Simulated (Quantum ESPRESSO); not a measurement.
**Monolayer Bi2Te3: surface electronic structure**

Wanted: the bands by layer, the work function or ionisation potential, and valence spectra of monolayer Bi2Te3. Spin–orbit coupling is left out of the bands unless a step names it.

Method: DFT, PBEsol, plane waves, norm-conserving PseudoDojo pseudopotentials, scalar-relativistic, in Quantum ESPRESSO 7.5.

## Step 1: Starting point

The structure is trigonal, space group R-3m (No. 166). The conventional cell has a = 4.386 Å, b = 4.386 Å, c = 30.497 Å, α = 90.00°, β = 90.00°, γ = 120.00°. Nearest to Bi lie 6 Te at 3.07 to 3.25 Å. Te has 3 Bi at 3.07 Å nearest. Nearest to Te lie 6 Bi at 3.25 Å. Farther neighbours and most contacts between anions are not listed.

Coordinates:

```cif
data_structure
_symmetry_space_group_name_H-M 'P 1'
_symmetry_Int_Tables_number 1
_cell_length_a 10.4763
_cell_length_b 10.4763
_cell_length_c 10.4763
_cell_angle_alpha 24.166
_cell_angle_beta 24.166
_cell_angle_gamma 24.166
_cell_volume 169.36
loop_
_atom_site_label
_atom_site_type_symbol
_atom_site_fract_x
_atom_site_fract_y
_atom_site_fract_z
_atom_site_occupancy
Bi1 Bi 0.60000 0.60000 0.60000 1
Bi2 Bi 0.40000 0.40000 0.40000 1
Te3 Te 0.79050 0.79050 0.79050 1
Te4 Te 0.20950 0.20950 0.20950 1
Te5 Te 0.00000 0.00000 0.00000 1
```

## Step 2: The crystal that the slab is cut from: self-consistent run

The crystal itself, as given and without relaxation, is the reference for what the surface changes.

Contents of scf.in:

```
&control
  calculation = 'scf'
  prefix = 'pes'
  outdir = './tmp'
  pseudo_dir = './pp'
  tprnfor = .true.
  tstress = .true.
/
&system
  ibrav = 0
  nat = 5
  ntyp = 2
  ecutwfc = 80.0
  ecutrho = 320.0
  occupations = 'smearing'
  nbnd = 51
  smearing = 'fd'
  degauss = 0.00147
/
&electrons
  conv_thr = 3e-08
  mixing_beta = 0.5
  electron_maxstep = 120
/
ATOMIC_SPECIES
Bi 208.9804 Bi.upf
Te 127.6000 Te.upf
CELL_PARAMETERS angstrom
 2.193000000 1.266129140 10.165666667
 -2.193000000 1.266129140 10.165666667
 0.000000000 -2.532258281 10.165666667
ATOMIC_POSITIONS crystal
Bi 0.600000000 0.600000000 0.600000000
Bi 0.400000000 0.400000000 0.400000000
Te 0.790500000 0.790500000 0.790500000
Te 0.209500000 0.209500000 0.209500000
Te 0.000000000 0.000000000 0.000000000
K_POINTS automatic
8 8 8 0 0 0
```

Launch:

```
$ OMP_NUM_THREADS=1 mpirun -n 4 pw.x -nk 4 -in scf.in > scf.out
```

Output:

```text
Program PWSCF v.7.5 starts

     This program is part of the open-source Quantum ESPRESSO suite
     for quantum simulation of materials; please cite
         "P. Giannozzi et al., J. Phys.:Condens. Matter 21 395502 (2009);
         "P. Giannozzi et al., J. Phys.:Condens. Matter 29 465901 (2017);
         "P. Giannozzi et al., J. Chem. Phys. 152 154105 (2020);
          URL
     in publications or presentations arising from this work. More details at

     Parallel version (MPI & OpenMP), running on       4 processor cores
     Number of MPI processes:                 4
     Threads/MPI process:                     1

     MPI processes distributed on     1 nodes
     557411 MiB available memory on the printing compute node when the environment starts

     Current dimensions of program PWSCF are:
     Max number of different atomic species (ntypx) = 10
     Max number of k-points (npk) =  40000
     Max angular momentum in pseudopotentials (lmaxx) =  4
     Message from routine setup:
     using ibrav=0 with symmetry is DISCOURAGED, use correct ibrav instead

     K-points division:     npool     =       4
     Subspace diagonalization in iterative solution of the eigenvalue problem:
     a serial algorithm will be used

     G-vector sticks info
     --------------------
     sticks:   dense  smooth     PW     G-vecs:    dense   smooth      PW
     Sum        4089    4089   1199               110629   110629   17663

     Using Slab Decomposition

     bravais-lattice index     =            0
     lattice parameter (alat)  =      19.7974  a.u.
     unit-cell volume          =    1142.8793 (a.u.)^3
     number of atoms/cell      =            5
     number of atomic types    =            2
     number of electrons       =        78.00
     number of Kohn-Sham states=           51
     kinetic-energy cutoff     =      80.0000  Ry
     charge density cutoff     =     320.0000  Ry
     scf convergence threshold =      3.0E-08
     mixing beta               =       0.5000
     number of iterations used =            8  plain     mixing
     Exchange-correlation= PBESOL
                           (   1   4  10   8   0   0   0)

     celldm(1)=  19.797360  celldm(2)=   0.000000  celldm(3)=   0.000000
     celldm(4)=   0.000000  celldm(5)=   0.000000  celldm(6)=   0.000000

     crystal axes: (cart. coord. in units of alat)
               a(1) = (   0.209329   0.120856   0.970348 )
               a(2) = (  -0.209329   0.120856   0.970348 )
               a(3) = (   0.000000  -0.241713   0.970348 )

     reciprocal axes: (cart. coord. in units 2 pi/alat)
               b(1) = (  2.388580  1.379047  0.343519 )
               b(2) = ( -2.388580  1.379047  0.343519 )
               b(3) = (  0.000000 -2.758095  0.343519 )

     PseudoPot. # 1 for Bi read from file:
     ./pp/Bi.upf
     Pseudo is Norm-conserving + core correction, Zval = 15.0
[...]
Te               16.00   127.60000     Te( 1.00)

     12 Sym. Ops., with inversion, found

   Cartesian axes

     site n.     atom                  positions (alat units)
         1        Bi     tau(   1) = (   0.0000000  -0.0000000   1.7466261  )
         2        Bi     tau(   2) = (   0.0000000  -0.0000000   1.1644174  )
         3        Te     tau(   3) = (   0.0000000  -0.0000000   2.3011799  )
         4        Te     tau(   4) = (   0.0000000  -0.0000000   0.6098636  )
         5        Te     tau(   5) = (   0.0000000   0.0000000   0.0000000  )

     number of k points=    65  Fermi-Dirac smearing, width (Ry)=  0.0015
                       cart. coord. in units 2pi/alat
        k(    1) = (   0.0000000   0.0000000   0.0000000), wk =   0.0039062
        k(    2) = (   0.0000000  -0.3447618   0.0429399), wk =   0.0234375
        k(    3) = (   0.0000000  -0.6895237   0.0858799), wk =   0.0234375
[...]
k(   64) = (   2.0900075   0.8619046  -0.1717597), wk =   0.0234375
        k(   65) = (  -0.0000000   0.0000000  -0.5152791), wk =   0.0039062

     Dense  grid:   110629 G-vectors     FFT dimensions: ( 120, 120, 120)

     Estimated max dynamical RAM per process >     426.84 MB

     Estimated total dynamical RAM >       1.59 GB

     Initial potential from superposition of free atoms

     starting charge      77.9979, renormalised to      78.0000
     Starting wfcs are   45 randomized atomic wfcs +    6 random wfcs

     total cpu time spent up to now is       40.1 secs

     per-process dynamical memory:   399.9 Mb

     Self-consistent Calculation

     iteration #  1     ecut=    80.00 Ry     beta= 0.50
     Davidson diagonalization with overlap
     ethr =  1.00E-02,  avg # of iterations =  5.8

     Threshold (ethr) on eigenvalues was too large:
     Diagonalizing with lowered threshold

     Davidson diagonalization with overlap
     ethr =  1.20E-04,  avg # of iterations =  7.4

     total cpu time spent up to now is      256.5 secs

     total energy              =    -955.84057546 Ry
     estimated scf accuracy    <       0.09036491 Ry

     iteration #  2     ecut=    80.00 Ry     beta= 0.50
     Davidson diagonalization with overlap
     ethr =  1.16E-04,  avg # of iterations =  3.6

     total cpu time spent up to now is      373.1 secs

     total energy              =    -955.82595585 Ry
     estimated scf accuracy    <       0.23496466 Ry

     iteration #  3     ecut=    80.00 Ry     beta= 0.50
     Davidson diagonalization with overlap
     ethr =  1.16E-04,  avg # of iterations =  3.4

     total cpu time spent up to now is      483.6 secs

     total energy              =    -955.86190422 Ry
     estimated scf accuracy    <       0.08708029 Ry

     iteration #  4     ecut=    80.00 Ry     beta= 0.50
     Davidson diagonalization with overlap
     ethr =  1.12E-04,  avg # of iterations =  1.2

     total cpu time spent up to now is      589.8 secs

     total energy              =    -955.87071965 Ry
     estimated scf accuracy    <       0.00119952 Ry

     iteration #  5     ecut=    80.00 Ry     beta= 0.50
     Davidson diagonalization with overlap
     ethr =  1.54E-06,  avg # of iterations =  6.5

     total cpu time spent up to now is      694.7 secs

     total energy              =    -955.87084514 Ry
     estimated scf accuracy    <       0.00005596 Ry

     iteration #  6     ecut=    80.00 Ry     beta= 0.50
     Davidson diagonalization with overlap
```

It took 12 min on 4 MPI ranks of Intel Xeon 6975P-C (Granite Rapids), shared host.

Residual by cycle:

cycle, log10 residual and a bar from the least value:
```
        1        0.1 ###########################
        2        0.5 ##############################
        3        0.1 ##########################
        4       -1.8 ###########
        5       -3.1
```

The run was cut off at its time limit.

After 5 cycles the residual stands at 7.6e-4.

(Part 1 of 5 ends here.)

[Logs are printed without paths, hosts, clocks, repeated set-up lines and the standing remarks that a program may print on its own settings, such as how far it seeks lower states.]

[Hosts, paths, dates, database ids (printed as entryN), source tags and the programs' standing remarks are cut or masked in the printed files.]

[Maps of the electrostatic potential energy from the unnamed code leave out the sawtooth potential of an applied field or a dipole correction, so their vacuum need not be flat; work functions include it.]
